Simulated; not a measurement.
# SiS2 (layers cut from the bulk crystal): the gap up the ladder of methods

Aim: the gap of SiS2 (layers cut from the bulk crystal) at several levels of theory on one structure, with the time that each takes.

Main program and level: unnamed code; density functionals, hybrids and G0W0, plane waves, PAW.

This is a report of a sequence of runs, with most program output left out.

## 1. The structure

The cell holds 12 atoms: 8 S and 4 Si. Cell: a = 7.535 Å, b = 5.792 Å, c = 29.600 Å, α = 90.0°, β = 90.0°, γ = 90.0°. It derives from SiS2. Vacuum lies along c.

Coordinates:

```cif
data_structure
_symmetry_space_group_name_H-M 'P 1'
_symmetry_Int_Tables_number 1
_cell_length_a 7.5351
_cell_length_b 5.7924
_cell_length_c 29.6000
_cell_angle_alpha 90.000
_cell_angle_beta 90.000
_cell_angle_gamma 90.000
_cell_volume 1291.94
loop_
_atom_site_label
_atom_site_type_symbol
_atom_site_fract_x
_atom_site_fract_y
_atom_site_fract_z
_atom_site_occupancy
S1 S 0.63430 0.00651 0.44628 1
S2 S 0.86570 0.50651 0.44628 1
S3 S 0.11525 0.98850 0.45441 1
S4 S 0.38475 0.48850 0.45441 1
Si5 Si 0.86446 0.84714 0.47396 1
Si6 Si 0.63554 0.34714 0.47396 1
Si7 Si 0.36446 0.52412 0.52604 1
Si8 Si 0.13554 0.02412 0.52604 1
S9 S 0.88475 0.88276 0.54559 1
S10 S 0.61525 0.38276 0.54559 1
S11 S 0.13430 0.36475 0.55372 1
S12 S 0.36570 0.86475 0.55372 1
```

The structure was relaxed with PBEsol-D3(BJ). The runs that relaxed it are not among those shown. The Coulomb interaction is cut off across the vacuum.

The logs state that the PAW files were generated under PBE.

## 2. PBEsol on the 2×4×1 mesh

Levels along a band path and on the mesh show where this functional puts the band edges.

This step: DFT, PBEsol, plane waves, PAW; PAW set soft_1.

File input.yaml:

```yaml
crystal:
  lattice:
    - [7.535105924, 0.0, 0.0]
    - [0.0, 5.7924279103, 0.0]
    - [0.0, 0.0, 29.6]
  atoms:
    - { symbol: S, position: [0.6343013665, 0.0065079248, 0.4462796745] }
    - { symbol: S, position: [0.8656986335, 0.5065079248, 0.4462796745] }
    - { symbol: S, position: [0.1152475118, 0.9884982875, 0.4544088449] }
    - { symbol: S, position: [0.3847524882, 0.4884982875, 0.4544088449] }
    - { symbol: Si, position: [0.864458159, 0.8471403205, 0.4739566367] }
    - { symbol: Si, position: [0.635541841, 0.3471403205, 0.4739566367] }
    - { symbol: Si, position: [0.364458159, 0.5241198995, 0.5260433633] }
    - { symbol: Si, position: [0.135541841, 0.0241198995, 0.5260433633] }
    - { symbol: S, position: [0.8847524882, 0.8827619325, 0.5455911551] }
    - { symbol: S, position: [0.6152475118, 0.3827619325, 0.5455911551] }
    - { symbol: S, position: [0.1343013665, 0.3647522952, 0.5537203255] }
    - { symbol: S, position: [0.3656986335, 0.8647522952, 0.5537203255] }
  periodic: [true, true, false]
kpoints:
  mp_grid: { grid: [2, 4, 1] }
  band_path:
    path: [[0, 0, 0], [0.5, 0, 0], [0.5, 0.5, 0], [0, 0.5, 0], [0, 0, 0]]
    npoints: 10
hamiltonian:
  xc: pbesol
  pseudopotentials: { kind: paw, paw: { folder: soft_1 }, xc_functional: pbe }
scf:
  occupations: { method: fermi_dirac, width: 0.02 }
  n_extra_bands: 8
output:
  eigenvalues: true
  forces: true
  stress: true
  write_density: true
  write_potential: true
  elf: true
  volumetric_format: npy
```

Started as:

```sh
dft run input.yaml --threads 4 --pin off --max-ram 17510MiB --backend cpu --events-out ev --progress --plain --runs-dir out
```

Elapsed: 22 s, on 4 threads of Intel Xeon 6975P-C (Granite Rapids), shared host; peak memory 2.1 GiB; 87 s of CPU time.

Numbers from this step:

* filled bands: 32
* gap: 3.161 eV
* valence top at: k = (0.500, 0.350, 0.000)
* conduction bottom at: k = (0.000, 0.450, 0.000)
* least direct gap: 3.363 eV
* cell height: 29.60 Å
* thickness between outer atoms: 3.180 Å
* ionisation potential (top face): 6.429 eV
* electron affinity (top face): 3.268 eV

Over mesh and path the gap is 3.161 eV, from k = (0.500, 0.350, 0.000) to k = (0.000, 0.450, 0.000). The least direct gap found is 3.363 eV, at k = (0.000, 0.450, 0.000). On the 2×4×1 mesh alone the same run gives 3.220 eV, so that mesh misses an edge of PBEsol: 3.220 − 3.161 = +0.059 eV.

## 3. PBEsol+SOC on the 2×4×1 mesh

This run has two-component orbitals with spin-orbit coupling.

This step: DFT, PBEsol with spin-orbit coupling, plane waves, PAW; PAW set soft_1.

Edit input.yaml of step 2 so:

```diff
@@ -22,10 +22,19 @@
   band_path:
-    path: [[0, 0, 0], [0.5, 0, 0], [0.5, 0.5, 0], [0, 0.5, 0], [0, 0, 0]]
-    npoints: 10
+    path:
+      - [0.0, 0.0, 0.0]
+      - [0.5, 0.0, 0.0]
+      - [0.5, 0.5, 0.0]
+      - [0.0, 0.5, 0.0]
+      - [0.5, 0.35, 0.0]
+      - [0.0, 0.45, 0.0]
+    npoints: 1
 hamiltonian:
   xc: pbesol
-  pseudopotentials: { kind: paw, paw: { folder: soft_1 }, xc_functional: pbe }
+  pseudopotentials: { kind: paw_fr, paw: { folder: soft_1 }, xc_functional: pbe }
 scf:
-  occupations: { method: fermi_dirac, width: 0.02 }
-  n_extra_bands: 8
+  occupations: { method: fixed }
+  n_extra_bands: 16
+magnetization:
+  noncollinear: true
+  spin_orbit: true
 output:
@@ -34,5 +43 @@
   stress: true
-  write_density: true
-  write_potential: true
-  elf: true
-  volumetric_format: npy
```

Wall time 65 s (4 threads); peak memory 5.5 GiB; 4.3 min of CPU time.

Numbers from this step:

- gap: 3.160 eV
- valence top at: k = (0.500, 0.350, 0.000)
- conduction bottom at: k = (0.000, 0.450, 0.000)
- least direct gap: 3.362 eV
- cell height: 29.60 Å
- thickness between outer atoms: 3.180 Å
- ionisation potential (top face): 6.427 eV
- electron affinity (top face): 3.268 eV

Over mesh and listed points the gap is 3.160 eV, from k = (0.500, 0.350, 0.000) to k = (0.000, 0.450, 0.000). The least direct gap found is 3.362 eV, at k = (0.000, 0.450, 0.000). On the 2×4×1 mesh alone the same run gives 3.216 eV, so that mesh misses an edge of PBEsol+SOC: 3.216 − 3.160 = +0.056 eV. PBEsol+SOC against PBEsol: 3.160 − 3.161 = −0.001 eV, with the same mesh, set of files (read in its fully relativistic form for the spin-orbit run) and cutoff, and both edges at the same k points. The spin-orbit run sees mesh and listed points alone, so its gap is an upper bound: the coupling can move an edge off these points, and the change over the zone, its sign included where it is small, is not known.

## 4. HSE06 on the 2×2×1 mesh

HSE06 mixes in a quarter of exact exchange at short range.

This step: DFT, HSE06, plane waves, PAW; PAW set soft_1.

Edit input.yaml of step 3 so:

```diff
@@ -20,3 +20,3 @@
 kpoints:
-  mp_grid: { grid: [2, 4, 1] }
+  mp_grid: { grid: [2, 2, 1] }
   band_path:
@@ -31,13 +31,12 @@
 hamiltonian:
-  xc: pbesol
-  pseudopotentials: { kind: paw_fr, paw: { folder: soft_1 }, xc_functional: pbe }
+  xc: hse06
+  pseudopotentials: { kind: paw, paw: { folder: soft_1 } }
 scf:
   occupations: { method: fixed }
-  n_extra_bands: 16
-magnetization:
-  noncollinear: true
-  spin_orbit: true
+  n_extra_bands: 8
 output:
   eigenvalues: true
-  forces: true
-  stress: true
+  write_density: true
+  write_potential: true
+  elf: true
+  volumetric_format: npy
```

Elapsed: 6.4 min, on 4 threads; peak memory 2.9 GiB; 24 min of CPU time.

This step gave:

* gap: 4.350 eV
* valence top at: k = (0.500, 0.350, 0.000)
* conduction bottom at: k = (0.000, 0.450, 0.000)
* least direct gap: 4.560 eV
* ionisation potential (top face): 7.152 eV
* electron affinity (top face): 2.802 eV
* exact-exchange fraction: 0.25

Over mesh and listed points the gap is 4.350 eV, from k = (0.500, 0.350, 0.000) to k = (0.000, 0.450, 0.000). The least direct gap found is 4.560 eV, at k = (0.000, 0.450, 0.000). On the 2×2×1 mesh alone the same run gives 4.424 eV, so that mesh misses an edge of HSE06: 4.424 − 4.350 = +0.074 eV. HSE06 against PBEsol: 4.350 − 3.161 = +1.189 eV. The runs also differ in mesh (2×4×1 and 2×2×1), so how much of this comes from the functional alone is not known. The program's warnings for this run: xc potential rough in thin density.

## 5. G0W0@PBEsol, 2×2×1 mesh, 1037 empty bands, screening to 50 eV, PAW set soft_1 files

G0W0 replaces the xc potential by a self-energy built once from the orbitals of the start. Levels are corrected in the window of bands that the input names, at points of the mesh.

This step: G0W0 on PBEsol, plane waves, PAW; PAW set soft_1.

Edit input.yaml of step 4 so:

```diff
@@ -21,22 +21,13 @@
   mp_grid: { grid: [2, 2, 1] }
-  band_path:
-    path:
-      - [0.0, 0.0, 0.0]
-      - [0.5, 0.0, 0.0]
-      - [0.5, 0.5, 0.0]
-      - [0.0, 0.5, 0.0]
-      - [0.5, 0.35, 0.0]
-      - [0.0, 0.45, 0.0]
-    npoints: 1
 hamiltonian:
-  xc: hse06
-  pseudopotentials: { kind: paw, paw: { folder: soft_1 } }
+  xc: pbesol
+  pseudopotentials: { kind: paw, paw: { folder: soft_1 }, xc_functional: pbe }
 scf:
   occupations: { method: fixed }
-  n_extra_bands: 8
-output:
-  eigenvalues: true
-  write_density: true
-  write_potential: true
-  elf: true
-  volumetric_format: npy
+  convergence: { dr2_threshold: 1.0e-10 }
+gw:
+  n_empty_bands: 1037
+  ecut_chi: 50.0
+  qp_bands: [v4, c4]
+  qp_kpoints: band_edges
+  screening: { model: contour_deformation }
```

Run time: 6.2 min. Hardware: 4 threads; peak memory 9.9 GiB.

Numbers from this step:

- bands summed: 1069
- plane waves in the screening matrix: 1061
- G0W0 gap over the corrected points: 5.310 eV
- k of the valence top: 0, 0, 0
- k of the conduction bottom: 0, -0.5, 0
- starting gap on the mesh: 3.230 eV
- Z at the valence top: 0.7666
- Z at the conduction bottom: 0.7973
- least direct G0W0 gap over the corrected points: 5.396 eV

Over all 4 irreducible mesh points the G0W0 gap is 5.310 eV, from k = Γ to k = (0.000, -0.500, 0.000). The PBEsol gap of this run on the mesh is 3.230 eV. Other states bound it: the two that bound the G0W0 gap lie 3.236 eV apart in PBEsol, so state for state the correction is 5.310 − 3.236 = +2.074 eV, while gap against gap it is 5.310 − 3.230 = +2.080 eV.

## 6. The ladder

Each gap is the least one over the points named; times are wall times on shared hosts, not benchmarks. A G0W0 time includes the run's own self-consistent start. Runs with listed points see these and the mesh alone, so an edge that moves elsewhere is missed. Rows marked * are further runs, not shown as steps, whose inputs differ from the G0W0 step on the same start in the columns given; solver thresholds can differ too.

| level | mesh | files, cutoff | bands summed, screening | points | gap (eV) | valence top | conduction bottom | least direct gap (eV) | time |
| --- | --- | --- | --- | --- | --- | --- | --- | --- | --- |
| PBEsol | 2×4×1 | soft_1 PAW, 420 eV | - | mesh and path | 3.161 | (0.500, 0.350, 0.000) | (0.000, 0.450, 0.000) | 3.363 | 22 s |
| PBEsol+SOC | 2×4×1 | soft_1 PAW, 420 eV | - | mesh and listed points | 3.160 | (0.500, 0.350, 0.000) | (0.000, 0.450, 0.000) | 3.362 | 65 s |
| HSE06 | 2×2×1 | soft_1 PAW, 420 eV | - | mesh and listed points | 4.350 | (0.500, 0.350, 0.000) | (0.000, 0.450, 0.000) | 4.560 | 6.4 min |
| G0W0@PBEsol* | 2×2×1 | soft_1 PAW, 420 eV | 466, 28 eV | all 4 irreducible mesh points | 5.291 | Γ | (0.000, -0.500, 0.000) | 5.375 | 85 s |
| G0W0@PBEsol | 2×2×1 | soft_1 PAW, 420 eV | 1069, 50 eV | all 4 irreducible mesh points | 5.310 | Γ | (0.000, -0.500, 0.000) | 5.396 | 6.2 min |

## 7. Results

- PBEsol, over mesh and path: 3.161 eV
- PBEsol+SOC, over mesh and listed points: 3.160 eV
- HSE06, over mesh and listed points: 4.350 eV
- G0W0@PBEsol (1069 bands, 2×2×1), over all 4 irreducible mesh points: 5.310 eV
- known limits: finite bands, screening cutoff and k mesh; no spin-orbit coupling in G0W0; screening cutoff under 40 eV in some runs; crude mesh

In words: The rows run from 3.160 eV (PBEsol+SOC) to 5.310 eV (G0W0@PBEsol (1069 bands, 2×2×1)). They differ in mesh, bands and screening cutoff of G0W0 and the points over which the gap was sought as well as in level, so only pairs that share these are like for like. PBEsol+SOC against PBEsol: 3.160 − 3.161 = −0.001 eV, with the same mesh, set of files (read in its fully relativistic form for the spin-orbit run) and cutoff, and both edges at the same k points. The spin-orbit run sees mesh and listed points alone, so its gap is an upper bound: the coupling can move an edge off these points, and the change over the zone, its sign included where it is small, is not known. G0W0@PBEsol (1069 bands, 2×2×1) moves the gap of its own start on the mesh by 5.310 − 3.230 = +2.080 eV, with other states at the edges (they lie 3.236 eV apart at the start). Over mesh and path, PBEsol puts the valence top at k = (0.500, 0.350, 0.000) and conduction bottom at k = (0.000, 0.450, 0.000), where no G0W0 correction was computed. The G0W0 gap over the whole zone is therefore not known from this run; at its settings it can only be equal to or under the 5.310 eV found, and no correction is carried over from another point. For the start itself the gap is 3.161 eV over mesh and path and 3.230 eV on the mesh of the G0W0 run, in runs that differ in mesh (2×4×1 and 2×2×1). What spin-orbit coupling does to the G0W0 levels was not computed, so no sum with the G0W0 gap is formed. For G0W0@PBEsol: from 466 bands and 28 eV to 1069 bands and 50 eV the gap moves by 5.310 − 5.291 = +0.019 eV; bands and screening cutoff rise together, so their parts are not told apart. Two runs can't test a law of convergence, so the limit is not known. The G0W0 runs are scalar-relativistic. No pair of G0W0 runs that differ in the mesh alone is shown (2×2×1 is a supercell whose nearest images lie 12 Å apart), so the error from the mesh is not known here. G0W0 is shown with one set of atomic data (soft_1 PAW), so the error from the files is not known here. A screening cutoff under 40 eV is crude: G0W0@PBEsol with 466 bands at 28 eV. The 2×2×1 mesh is crude for this cell: the images of its supercell lie only 12 Å apart.

[Paths, hosts, dates, memory and timing lines, banners, echoed tables and standing remarks are left out of the program output.]

[Logs are printed without paths, hosts, clocks, repeated set-up lines and the standing remarks that a program may print on its own settings, such as how far it seeks lower states.]

[Runs of the session that timed out or met a known fault of the program may be left out.]

[Cells called generated may have been cut or substituted from an entry of the Crystallography Open Database or the Materials Project.]

[Hosts, paths, dates, database ids (printed as entryN), source tags and the programs' standing remarks are cut or masked in the printed files.]
